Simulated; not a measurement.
**SnO2 (P4_2/mnm): Ga_Sn, q = +1**

How does the lattice of SnO2 (P4_2/mnm) respond to Ga_Sn at charge +1, and which states lie at the filling edge? The model is a cell of 72 host atoms with 1 Sn taken out and 1 Ga put in.

Program: an electronic-structure code. Level of theory: plane-wave PAW DFT, r2SCAN; relaxation and single points of a defect supercell at fixed charge in a uniform background. Results are calculated unless marked as measured.

### 1. Set-up

The cell holds 72 atoms: 23 Sn, 48 O and 1 Ga. Cell: a = 9.516 Å, b = 9.516 Å, c = 9.602 Å, α = 90.0°, β = 90.0°, γ = 90.0°. It derives from SnO2 (space group P4_2/mnm). Nearest the centre at fractional (0.500, 0.500, 0.667): Ga68 at 0.00 Å, O71 at 2.06 Å, O18 at 2.06 Å, O28 at 2.07 Å, O45 at 2.07 Å, O34 at 2.07 Å, O51 at 2.07 Å, Sn62 at 3.20 Å. The cell carries charge +1.

As a file:

```xyz
72
Lattice="9.5155 0.0000 0.0000 0.0000 9.5155 0.0000 0.0000 0.0000 9.6020" Properties=species:S:1:pos:R:3 pbc="T T T"
Sn    2.3789    2.3789    1.6003
Sn    0.0000    0.0000    0.0000
O     0.9233    3.8345    1.6003
O     3.8345    0.9233    1.6003
O     1.4556    1.4556    0.0000
O     3.3022    3.3022    0.0000
Sn    2.3789    2.3789    4.8010
Sn    0.0000    0.0000    3.2007
O     0.9233    3.8345    4.8010
O     3.8345    0.9233    4.8010
O     1.4556    1.4556    3.2007
O     3.3022    3.3022    3.2007
Sn    2.3789    2.3789    8.0017
Sn    0.0000    0.0000    6.4014
O     0.9233    3.8345    8.0017
O     3.8345    0.9233    8.0017
O     1.4556    1.4556    6.4014
O     3.3022    3.3022    6.4014
Sn    2.3789    7.1366    1.6003
Sn    0.0000    4.7578    0.0000
O     0.9233    8.5922    1.6003
O     3.8345    5.6810    1.6003
O     1.4556    6.2134    0.0000
O     3.3022    8.0599    0.0000
Sn    2.3789    7.1366    4.8010
Sn    0.0000    4.7578    3.2007
O     0.9233    8.5922    4.8010
O     3.8345    5.6810    4.8010
O     1.4556    6.2134    3.2007
O     3.3022    8.0599    3.2007
Sn    2.3789    7.1366    8.0017
Sn    0.0000    4.7578    6.4014
O     0.9233    8.5922    8.0017
O     3.8345    5.6810    8.0017
O     1.4556    6.2134    6.4014
O     3.3022    8.0599    6.4014
Sn    7.1366    2.3789    1.6003
Sn    4.7578    0.0000    0.0000
O     5.6810    3.8345    1.6003
O     8.5922    0.9233    1.6003
O     6.2134    1.4556    0.0000
O     8.0599    3.3022    0.0000
Sn    7.1366    2.3789    4.8010
Sn    4.7578    0.0000    3.2007
O     5.6810    3.8345    4.8010
O     8.5922    0.9233    4.8010
O     6.2134    1.4556    3.2007
O     8.0599    3.3022    3.2007
Sn    7.1366    2.3789    8.0017
Sn    4.7578    0.0000    6.4014
O     5.6810    3.8345    8.0017
O     8.5922    0.9233    8.0017
O     6.2134    1.4556    6.4014
O     8.0599    3.3022    6.4014
Sn    7.1366    7.1366    1.6003
Sn    4.7578    4.7578    0.0000
O     5.6810    8.5922    1.6003
O     8.5922    5.6810    1.6003
O     6.2134    6.2134    0.0000
O     8.0599    8.0599    0.0000
Sn    7.1366    7.1366    4.8010
Sn    4.7578    4.7578    3.2007
O     5.6810    8.5922    4.8010
O     8.5922    5.6810    4.8010
O     6.2134    6.2134    3.2007
O     8.0599    8.0599    3.2007
Sn    7.1366    7.1366    8.0017
Ga    4.7578    4.7578    6.4014
O     5.6810    8.5922    8.0017
O     8.5922    5.6810    8.0017
O     6.2134    6.2134    6.4014
O     8.0599    8.0599    6.4014
```

Known beforehand: the electronic dielectric constant, (4.60, 4.60, 4.91), and the static one, (13.48, 13.48, 10.42), from a response run on this crystal (DFPT, PBEsol) at that run's own cell.

The cell's shortest repeat is 9.5 Å.

The run is spin-polarised, with the moment locked to 2 μB.

### 2. Geometry, r2SCAN

Random displacements of about 0.05 Å break the site symmetry at the start, so that the relaxation can reach a distorted minimum if there is one. Forces are taken at one point at (¼, ¼, ¼). The cell holds 1 electron fewer than the neutral one, with a uniform background that keeps it neutral on the whole. The moment is locked at 2 μB to get this spin state; other moments, where tried, are runs of their own.

Contents of qp1_M2.relax/input.yaml:

```yaml
crystal:
  lattice:
    - [4.75775154, 0.0, 0.0]
    - [0.0, 4.75775154, 0.0]
    - [0.0, 0.0, 3.20068146]
  atoms:
    - { symbol: Sn, position: [0.5, 0.5, 0.5] }
    - { symbol: Sn, position: [0.0, 0.0, 0.0] }
    - { symbol: O, position: [0.19405723, 0.80594277, 0.5] }
    - { symbol: O, position: [0.80594277, 0.19405723, 0.5] }
    - { symbol: O, position: [0.30594277, 0.30594277, 0.0] }
    - { symbol: O, position: [0.69405723, 0.69405723, 0.0] }
  supercell: [2, 2, 3]
  defects: [{ substitution: { at: 67, symbol: Ga } }]
total_charge: 1
basis:
  ecutwfc: 500
  xc_grid: 2
hamiltonian:
  xc: r2scan
  pseudopotentials: { kind: paw, paw: { folder: soft_1 } }
kpoints:
  mp_grid: { grid: [1, 1, 1], shift: [0.25, 0.25, 0.25] }
magnetization:
  spin_polarized: true
  initial_magnetization: 2
  spin_locking: { lock_magnetization: hard }
scf:
  occupations: { method: fixed }
  max_iter: 80
output:
  forces: true
  charged_corrections: { epsilon: [4.6, 4.6, 4.91], static_epsilon: [13.48, 13.48, 10.42] }
relax:
  f_tol: 0.02
  max_steps: 80
  random_displacement: { amplitude: 0.05, seed: 8779 }
checkpoint:
  write: "../qp1_M2.relax.run"
  compress: false
  write_wavefunctions: true
  write_every: 100000
```

Run with:

```
> dft run input.yaml --threads 8 --pin off --max-ram 15073MiB --backend cpu --events-out ev --progress --plain --runs-dir out
```

Numbers of over 12 decimals in the logs are rounded to 6 here.

Log:

```text
[... repeated set-up lines and file paths are left out, and long positions are rounded to six places ...]
Warning: This run holds its total moment fixed (magnetization.spin_locking.lock_magnetization: hard) and mixes its density by anderson or broyden (scf.mixing.algorithm, typed or taken by auto). [...]
Engine: dft, aarch64-unknown-linux-gnu
Pseudopotentials: kind: paw
Pseudopotential: Sn, paw, valence charge 14, recommended cutoff 500 eV (meta_gga), soft_1/Sn.paw
Pseudopotential: O, paw, valence charge 6, recommended cutoff 500 eV (meta_gga), soft_1/O.paw
Pseudopotential: Ga, paw, valence charge 13, recommended cutoff 500 eV (meta_gga), soft_1/Ga.paw
Functional definition: r2SCAN
  parameter k0 = 0.174
  parameter k1 = 0.065
  parameter a1 = 4.9479
  exchange = r2scan_x(k0 = k0, k1 = k1, a1 = a1)
  correlation = r2scan_c
Crystal: 72 atoms, lattice volume = 869.415 Å³
Basis set: ecut = 500 eV, 22119 PW (Γ), exchange–correlation on 144×144×144 points (8 copies of the dense FFT grid, shifted against one another)
Bands: 384, of which v1, the nominal top of the filled ones, is band 311 counted from 1 (310 counted from 0)
Symmetry: 1 space group operations
k-points: 1
Non-local potential: Sn, projectors of the file, l = 0: 2, l = 1: 2, l = 2: 2, l = 3: 1
Non-local potential: O, projectors of the file, l = 0: 2, l = 1: 2, l = 2: 1
Non-local potential: Ga, projectors of the file, l = 0: 2, l = 1: 2, l = 2: 3, l = 3: 1
PAW form: soft (Blöchl's): semilocal exchange-correlation on the pseudo side does not see the compensation charge
PAW frozen core: Sn, regenerated for the run's functional (the file was generated under x = pbe(κ = 0.804, μ = 0.219515), c = pbe(β = 0.066725))
PAW frozen core: O, regenerated for the run's functional (the file was generated under x = pbe(κ = 0.804, μ = 0.219515), c = pbe(β = 0.066725))
PAW frozen core: Ga, regenerated for the run's functional (the file was generated under x = pbe(κ = 0.804, μ = 0.219515), c = pbe(β = 0.066725))
PAW one-centre angular grid: Sn, 590 points (default); XC on 160 Gauss nodes
PAW one-centre angular grid: O, 302 points (default); XC on 160 Gauss nodes
PAW one-centre angular grid: Ga, 590 points (default); XC on 160 Gauss nodes
Initial density: superposition of atomic densities (chi_scale 0.1, normalization cell, long waves kept (reshape's long-wave potential 0.06 eV rms))
Starting moments: Σ|m| = 2 μB on 72 of 72 sites
Initial wavefunctions: pseudopotential atomic-orbital guess
Functional: x = r2scan, c = r2scan; τ floored in thin density (d = 2e-4 eV/Å³)
SCF iter   1: F=—  HF=-169991.556826 eV  |F-HF|=—  |Δ(HF+E_count)|=         —  Δρ=4.36e-2 (↑4.32e-2 ↓4.36e-2)  dr2=4.98e1  dr2_τ=1.48e0  dr2_m=3.61e-1  M=2.000 μB ∫|m|=2.108 μB  β_m=1.20  ethr=3.10e-3  ⟨swp⟩=4.0  Hψ=2438  notcnv=0  defer=138
preconditioner: auto → Resta (q_TF=auto, 2.580 Å⁻¹)  ε∞=3.3  [insulator: Δε(μ)=0.105 eV  Ē_g=20.921 eV  n_scr=250 (ndim 8)  ℏωp=31.4 eV  f_vac=0.000  ε∞_Penn≈3.3]
spin=Collinear: Resta preconditioning applied to the charge; magnetization (m = ρ↑ − ρ↓) channel mixes plain (no charge-response kernel on spin).
SCF iter   2: F=—  HF=-169986.977182 eV  |F-HF|=—  |Δ(HF+E_count)|=    4.58e0  Δρ=2.80e-2 (↑2.80e-2 ↓2.78e-2)  dr2=1.89e1  dr2_τ=1.27e-1  dr2_m=1.95e-2  M=2.000 μB ∫|m|=2.322 μB  β_m=1.20  ethr=3.10e-3  ⟨swp⟩=3.0  Hψ=1460  notcnv=0  defer=140  κ⁻¹=1.0e0(r=1)
SCF iter   3: F=—  HF=-169987.075778 eV  |F-HF|=—  |Δ(HF+E_count)|=   9.86e-2  Δρ=1.73e-2 (↑1.40e-2 ↓1.73e-2)  dr2=4.98e0  dr2_τ=6.73e-2  dr2_m=1.65e-1  M=2.000 μB ∫|m|=2.369 μB  β_m=1.20  ethr=3.03e-3  ⟨swp⟩=3.0  Hψ=1260  notcnv=0  defer=140  κ⁻¹=1.1e-1(r=2)
SCF iter   4: F=—  HF=-169987.011294 eV  |F-HF|=—  |Δ(HF+E_count)|=   6.45e-2  Δρ=1.00e-2 (↑9.61e-3 ↓1.00e-2)  dr2=1.57e0  dr2_τ=3.99e-2  dr2_m=9.29e-2  M=2.000 μB ∫|m|=2.332 μB  β_m=1.20  ethr=8.00e-4  ⟨swp⟩=2.0  Hψ=820  notcnv=0  defer=141  κ⁻¹=1.0e-1(r=3)
SCF iter   5: F=—  HF=-169987.270649 eV  |F-HF|=—  |Δ(HF+E_count)|=   2.59e-1  Δρ=1.17e-2 (↑5.02e-3 ↓1.17e-2)  dr2=1.74e0  dr2_τ=3.81e-2  dr2_m=2.25e-1  M=2.000 μB ∫|m|=2.360 μB  β_m=1.20  ethr=2.53e-4  ⟨swp⟩=3.0  Hψ=1129  notcnv=0  defer=141  κ⁻¹=2.7e-2(r=4)
SCF iter   6: F=—  HF=-169987.237202 eV  |F-HF|=—  |Δ(HF+E_count)|=   3.34e-2  Δρ=4.19e-3 (↑3.75e-3 ↓4.19e-3)  dr2=2.52e-1  dr2_τ=6.91e-3  dr2_m=1.00e-2  M=2.000 μB ∫|m|=2.332 μB  β_m=1.20  ethr=2.53e-4  ⟨swp⟩=2.0  Hψ=837  notcnv=0  defer=141  κ⁻¹=8.9e-3(r=5)
SCF iter   7: F=—  HF=-169987.299593 eV  |F-HF|=—  |Δ(HF+E_count)|=   6.24e-2  Δρ=6.28e-3 (↑1.41e-3 ↓6.28e-3)  dr2=4.72e-1  dr2_τ=9.59e-3  dr2_m=7.33e-2  M=2.000 μB ∫|m|=2.346 μB  β_m=1.20  ethr=4.04e-5  ⟨swp⟩=2.0  Hψ=978  notcnv=0  defer=141  κ⁻¹=3.1e-3(r=6)
SCF iter   8: F=—  HF=-169987.288065 eV  |F-HF|=—  |Δ(HF+E_count)|=   1.15e-2  Δρ=1.78e-3 (↑1.07e-3 ↓1.78e-3)  dr2=4.94e-2  dr2_τ=9.25e-4  dr2_m=3.51e-3  M=2.000 μB ∫|m|=2.334 μB  β_m=1.20  ethr=4.04e-5  ⟨swp⟩=2.0  Hψ=722  notcnv=0  defer=142  κ⁻¹=9.0e-4(r=7)
SCF iter   9: F=—  HF=-169987.297619 eV  |F-HF|=—  |Δ(HF+E_count)|=   9.55e-3  Δρ=1.48e-3 (↑6.36e-4 ↓1.48e-3)  dr2=2.54e-2  dr2_τ=5.88e-4  dr2_m=3.72e-3  M=2.000 μB ∫|m|=2.336 μB  β_m=1.20  ethr=7.94e-6  ⟨swp⟩=2.0  Hψ=730  notcnv=0  defer=142  κ⁻¹=2.5e-4(r=8)
SCF iter  10: F=—  HF=-169987.299105 eV  |F-HF|=—  |Δ(HF+E_count)|=   1.49e-3  Δρ=5.43e-4 (↑4.89e-4 ↓5.43e-4)  dr2=4.41e-3  dr2_τ=9.59e-5  dr2_m=1.65e-4  M=2.000 μB ∫|m|=2.335 μB  β_m=1.20  ethr=4.09e-6  ⟨swp⟩=2.0  Hψ=810  notcnv=0  defer=142  κ⁻¹=1.9e-4(r=8)
SCF iter  11: F=—  HF=-169987.302179 eV  |F-HF|=—  |Δ(HF+E_count)|=   3.07e-3  Δρ=4.96e-4 (↑2.39e-4 ↓4.96e-4)  dr2=3.29e-3  dr2_τ=6.60e-5  dr2_m=3.90e-4  M=2.000 μB ∫|m|=2.335 μB  β_m=1.20  ethr=7.08e-7  ⟨swp⟩=2.5  Hψ=1326  notcnv=0  defer=136  κ⁻¹=1.1e-4(r=8)
SCF iter  12: F=—  HF=-169987.302432 eV  |F-HF|=—  |Δ(HF+E_count)|=   2.53e-4  Δρ=2.52e-4 (↑1.37e-4 ↓2.52e-4)  dr2=7.92e-4  dr2_τ=2.02e-5  dr2_m=1.12e-4  M=2.000 μB ∫|m|=2.334 μB  β_m=1.20  ethr=5.29e-7  ⟨swp⟩=2.0  Hψ=834  notcnv=0  defer=142  κ⁻¹=1.6e-4(r=8)
SCF iter  13: F=—  HF=-169987.302504 eV  |F-HF|=—  |Δ(HF+E_count)|=   7.13e-5  Δρ=9.48e-5 (↑6.82e-5 ↓9.48e-5)  dr2=1.68e-4  dr2_τ=2.57e-6  dr2_m=7.41e-6  M=2.000 μB ∫|m|=2.334 μB  β_m=1.20  ethr=1.27e-7  ⟨swp⟩=2.0  Hψ=810  notcnv=0  defer=142  κ⁻¹=3.1e-5(r=8)
SCF iter  14: F=—  HF=-169987.302508 eV  |F-HF|=—  |Δ(HF+E_count)|=   4.42e-6  Δρ=8.15e-5 (↑3.40e-5 ↓8.15e-5)  dr2=8.66e-5  dr2_τ=2.10e-6  dr2_m=1.20e-5  M=2.000 μB ∫|m|=2.334 μB  β_m=1.20  ethr=2.70e-8  ⟨swp⟩=2.0  Hψ=966  notcnv=0  defer=142  κ⁻¹=5.9e-5(r=8)
[...]
SCF iter   6: F=—  HF=-169988.887701 eV  |F-HF|=—  |Δ(HF+E_count)|=   3.91e-7  Δρ=1.52e-5 (↑9.19e-6 ↓1.52e-5)  dr2=3.94e-6  dr2_τ=8.07e-8  dr2_m=3.71e-7  M=2.000 μB ∫|m|=2.336 μB  β_m=1.20  ethr=6.64e-9  ⟨swp⟩=2.0  Hψ=960  notcnv=0  defer=136  κ⁻¹=6.5e-4(r=5)
SCF iter   7: F=—  HF=-169988.887702 eV  |F-HF|=—  |Δ(HF+E_count)|=   5.98e-7  Δρ=8.02e-6 (↑6.32e-6 ↓8.02e-6)  dr2=1.56e-6  dr2_τ=1.68e-8  dr2_m=3.92e-8  M=2.000 μB ∫|m|=2.336 μB  β_m=1.20  ethr=6.33e-10  ⟨swp⟩=1.0  Hψ=632  notcnv=0  defer=136  κ⁻¹=2.9e-4(r=6)
SCF iter   8: F=—  HF=-169988.887702 eV  |F-HF|=—  |Δ(HF+E_count)|=   2.71e-7  Δρ=7.78e-6 (↑3.76e-6 ↓7.78e-6)  dr2=9.14e-7  dr2_τ=1.85e-8  dr2_m=9.81e-8  M=2.000 μB ∫|m|=2.336 μB  β_m=1.20  ethr=2.51e-10  ⟨swp⟩=2.0  Hψ=957  notcnv=0  defer=136  κ⁻¹=9.7e-5(r=7)
SCF iter   9: F=—  HF=-169988.887702 eV  |F-HF|=—  |Δ(HF+E_count)|=   1.18e-8  Δρ=2.02e-6 (↑1.56e-6 ↓2.02e-6)  dr2=8.75e-8  dr2_τ=1.50e-9  dr2_m=3.56e-9  M=2.000 μB ∫|m|=2.336 μB  β_m=1.20  ethr=1.61e-11  ⟨swp⟩=2.5  Hψ=2297  notcnv=0  κ⁻¹=6.6e-5(r=8)
SCF iter  10: F=—  HF=-169988.887702 eV  |F-HF|=—  |Δ(HF+E_count)|=   1.02e-8  Δρ=1.10e-6 (↑7.46e-7 ↓1.10e-6)  dr2=1.83e-8  dr2_τ=4.40e-10  dr2_m=1.49e-9  M=2.000 μB ∫|m|=2.336 μB  β_m=1.20  ethr=1.41e-11  ⟨swp⟩=3.0  Hψ=2015  notcnv=0  κ⁻¹=6.0e-5(r=8)
SCF iter  11: F=-169988.887702 eV  HF=-169988.887702 eV  |F-HF|=7.65e-9  |Δ(HF+E_count)|=   6.52e-9  Δρ=6.27e-7 (↑5.41e-7 ↓6.27e-7)  dr2=7.17e-9  dr2_τ=1.42e-10  dr2_m=2.42e-10  M=2.000 μB ∫|m|=2.336 μB  ethr=2.95e-12  ⟨swp⟩=2.0  Hψ=1398  notcnv=0
SCF 6 converged in 11 iterations: F = -169988.887702 eV  dr2 = 7.17e-9
relax step   6: F+E_penalty+E_count = -169988.88770239 eV  Δ(F+E_penalty+E_count) = -2.193e-4 eV  max|allowed force component| = 4.402e-3 eV/Å  Δτ_max = 0.0030 Å  (11 SCF iters, accepted)
NSCF: frozen V_eff on 1 k-points
the band table was solved once a step of the walk had ended and its energy, with any forces and stress, was formed, with the checks that follow a solve (3366 applications of the Hamiltonian). They found nothing against the state; [...]
iter 1 solved again at ethr=1.15e-12 eV; its pass at ethr=3.10e-3 eV (dr2=7.15e-9 eV) is discarded
SCF iter   1: F=—  HF=-169988.887702 eV  |F-HF|=—  |Δ(HF+E_count)|=         —  Δρ=6.27e-7 (↑5.40e-7 ↓6.27e-7)  dr2=7.19e-9  dr2_τ=1.43e-10  dr2_m=2.42e-10  M=2.000 μB ∫|m|=2.336 μB  β_m=1.20  ethr=1.15e-12  ⟨swp⟩=2.0  Hψ=2690  notcnv=0
SCF iter   2: F=-169988.887702 eV  HF=-169988.887702 eV  |F-HF|=5.06e-9  |Δ(HF+E_count)|=   4.60e-9  Δρ=4.42e-7 (↑4.16e-7 ↓4.42e-7)  dr2=3.49e-9  dr2_τ=7.74e-11  dr2_m=1.07e-10  M=2.000 μB ∫|m|=2.336 μB  ethr=1.15e-12  ⟨swp⟩=2.0  Hψ=1398  notcnv=0
SCF 7 converged in 2 iterations: F = -169988.887702 eV  dr2 = 3.49e-9
NSCF: frozen V_eff on 1 k-points
the band table was solved once a step of the walk had ended and its energy, with any forces and stress, was formed, with the checks that follow a solve (2431 applications of the Hamiltonian). They found nothing against the state; [...]
SCF converged after 2 iterations
Stability not checked: this state was not tested for a lower state beside it, because the mixer in use, unlike msr1, does not test its closes by its own steps (another_mixer; see scf.mixing.algorithm and scf.lower_state_search)
Magnetization: 2.0000 μB (312.0000 up, 310.0000 down)
Absolute magnetization: 2.3371 μB (∫|ρ↑−ρ↓|, with the PAW one-centre terms)
Spin contamination: 0.0049 ħ² per cell (⟨S²⟩ above its minimum at these occupations)
Per-site moments (μB) at R_I (Å): [(-0.000926935, 0.848999), (-0.000882553, 0.850037), (0.020545, 0.849035), [... 69 left out ...]
Free energy (F): -169988.887702 eV
Harris-Foulkes:  -169988.887702 eV  (|F-HF|=5.06e-9)
Internal energy: -169988.887702 eV  (E = F + TS)
E sigma→0 (E₀):  -169988.887702 eV
Fermi energy:    8.468143 (↑ 8.475433, ↓ 8.336813) eV
--- Per-component energies (eV) ---
  E_band       = -1978.408813
  E_kinetic    = 12165.431130
  E_local      = -38754.683449  (includes V_loc(G=0)·N_el)
  E_nonlocal   = 5742.687575
  E_hartree    = 17871.699154
  E_xc         = -6079.577944
  E_vxc        = -6859.525445  (∫ρ·V_xc dr)
  E_paw        = -111135.858350  (= ΣΔE_a)
  E_vpaw       = -10446.164724  (= ΣTr[D̂ρ^β])
  E_aug_tail   = 0.014619  (compensation charges beyond the density's cutoff)
  E_vtau       = 430.433205  (kinetic-family band-sum trace: ∫τ·v_τ [+ j·A + Jᵃ·Aᵃ] dr)
  E_ewald      = -49813.326585
  E_core_change = 14.726148  (= ΣΔE_core)
  E_smearing   = -0.000000  (= −TS)
  E_closure    = -0.000000  (closes the sum)
  E_deformation_potential = 17.496895  (in the stress; not in F)
  Σ components = -169988.887702   (vs F -169988.887702, Δ=0.00e0)
--- Forces (eV/Å), atoms counted from 1 ---
  atom   1  Sn     0.00070406     0.00110062     0.00134902
  atom   2  Sn     0.00095464    -0.00144424    -0.00150085
  [... 15 atoms left out ...]
  atom  18  O     -0.00072412     0.00019129    -0.00027725
  [... 9 atoms left out ...]
  atom  28  O     -0.00169531     0.00086421     0.00052107
  [... 5 atoms left out ...]
  atom  34  O     -0.00097514     0.00125276     0.00027806
  [... 10 atoms left out ...]
  atom  45  O      0.00118803     0.00011608    -0.00184925
  [... 5 atoms left out ...]
  atom  51  O     -0.00057320     0.00034107    -0.00099345
  [... 1 atom left out ...]
  atom  53  O      0.00087369     0.00020686    -0.00037655
  [... 2 atoms left out ...]
  atom  56  Sn    -0.00106952     0.00044641    -0.00192899
  [... 5 atoms left out ...]
  atom  62  Sn     0.00364172    -0.00235072    -0.00056580
  [... 5 atoms left out ...]
  atom  68  Ga     0.00234326    -0.00438804     0.00327858
  [... 2 atoms left out ...]
  atom  71  O     -0.00059559     0.00079608    -0.00035731
  [... 1 atom left out ...]
  max |Σ_I F_I| component: 9.93e-4 eV/Å
--- Charged-cell corrections in eV (Makov–Payne, q = +1.000 e, ε = [13.480, 13.480, 10.420]) ---
  F (periodic)     = -169988.887702  (uncorrected; the corrections below are reported, never added to it)
  E_corr1          = +0.171879  (monopole, q²α_M/2ε̄L, of the cell on which ε is isotropic)
  F Makov-Payne    = -169988.715823  (F + E_corr1; no measured alignment; for a localised charge, not one spread in a band: unchecked)
  no potential alignment in this run, which stands beside a crystal: run the host's input off dft write-host-input, and read the two finished runs by dft place-levels (neither reads a slab, a wire or a sheet, whose cell leaves a vacuum)
--- Band table (eV) ---
  k-point 0 ↑: bands = ["-12.8864", "-12.8752", "-12.7782", "-12.7765", [... 376 left out ...] "20.6987", "20.7358", "20.7983", "20.8409"]
  k-point 0 ↓: bands = ["-12.8764", "-12.8642", "-12.7651", "-12.7649", [... 376 left out ...] "20.7209", "20.7548", "20.8202", "20.8623"]
--- Relaxed structure (6 steps of the walk, 6 accepted, 0 SCFs on fresh bases) ---
  F+E_penalty+E_count = -169988.88770239 eV   max|allowed force component| = 4.402e-3 eV/Å
  atoms:
    - { symbol: Sn, position: [0.250383, 0.249993, 0.166830] }
    - { symbol: Sn, position: [0.000586, 0.000268, -1.4425185506309256e-5] }
    [... 15 atoms left out ...]
    - { symbol: O, position: [0.351828, 0.351445, 0.666275] }
    [... 9 atoms left out ...]
    - { symbol: O, position: [0.405268, 0.595068, 0.506636] }
    [... 5 atoms left out ...]
    - { symbol: O, position: [0.405477, 0.595282, 0.827708] }
    [... 10 atoms left out ...]
    - { symbol: O, position: [0.595376, 0.404867, 0.506685] }
    [... 5 atoms left out ...]
    - { symbol: O, position: [0.595645, 0.405133, 0.827687] }
    [... 1 atom left out ...]
    - { symbol: O, position: [0.654565, 0.151010, 0.667134] }
    [... 2 atoms left out ...]
    - { symbol: Sn, position: [0.500311, 0.499958, -0.002752] }
    [... 5 atoms left out ...]
    - { symbol: Sn, position: [0.500545, 0.500245, 0.337122] }
    [... 5 atoms left out ...]
    - { symbol: Ga, position: [0.500422, 0.500243, 0.667148] }
    [... 2 atoms left out ...]
    - { symbol: O, position: [0.649150, 0.648731, 0.668092] }
    [... 1 atom left out ...]
```

Wall time 4.6 min (8 threads of Arm Neoverse V2, shared host); peak memory 5 GiB.

Relaxation path:

| step | energy less that of the first step (eV) | largest force component (eV/Å) |
| --- | --- | --- |
| 1 | 0.0000 | 1.9395 |
| 2 | -1.3388 | 0.6769 |
| 3 | -1.5795 | 0.1117 |
| 4 | -1.5845 | 0.0279 |
| 5 | -1.5850 | 0.0284 |
| 6 | -1.5852 | 0.0044 |

The atoms that moved most (Å, from the sites as typed, ahead of the random displacement, the mean shift of all atoms taken out):

| atom | dx | dy | dz | length |
| --- | --- | --- | --- | --- |
| O45 | -0.020 | 0.017 | 0.059 | 0.065 |
| O51 | -0.017 | 0.020 | -0.059 | 0.065 |
| O34 | 0.020 | -0.017 | -0.059 | 0.064 |
| O28 | 0.018 | -0.019 | 0.059 | 0.064 |
| O18 | 0.041 | 0.041 | -0.009 | 0.059 |
| O71 | -0.041 | -0.041 | 0.009 | 0.059 |
| Sn62 | 0.001 | 0.002 | 0.031 | 0.032 |
| Sn56 | -0.001 | -0.001 | -0.031 | 0.031 |

The largest force component ends at 0.0044 eV/Å, within the tolerance of 0.02 eV/Å. The energy fell by 1.59 eV, counted from the randomly displaced start.

Neighbours of Ga68 at the end:

| atom | distance (Å) |
| --- | --- |
| O71 | 2.000 |
| O18 | 2.001 |
| O28 | 2.002 |
| O34 | 2.003 |
| O45 | 2.003 |
| O51 | 2.004 |
| Sn62 | 3.169 |
| Sn56 | 3.170 |

(Part 1 of 2 ends here.)

[Logs are printed without paths, hosts, clocks, repeated set-up lines and the standing remarks that a program may print on its own settings, such as how far it seeks lower states.]

[Hosts, paths, dates, database ids (printed as entryN), source tags and the programs' standing remarks are cut or masked in the printed files.]

[A defect's name tells the site on which it was built; relaxed atoms can leave that site.]

[For some hosts the program warned that the k-mesh of the response run may be too coarse for force constants and the static dielectric constant; such warnings are not shown here.]
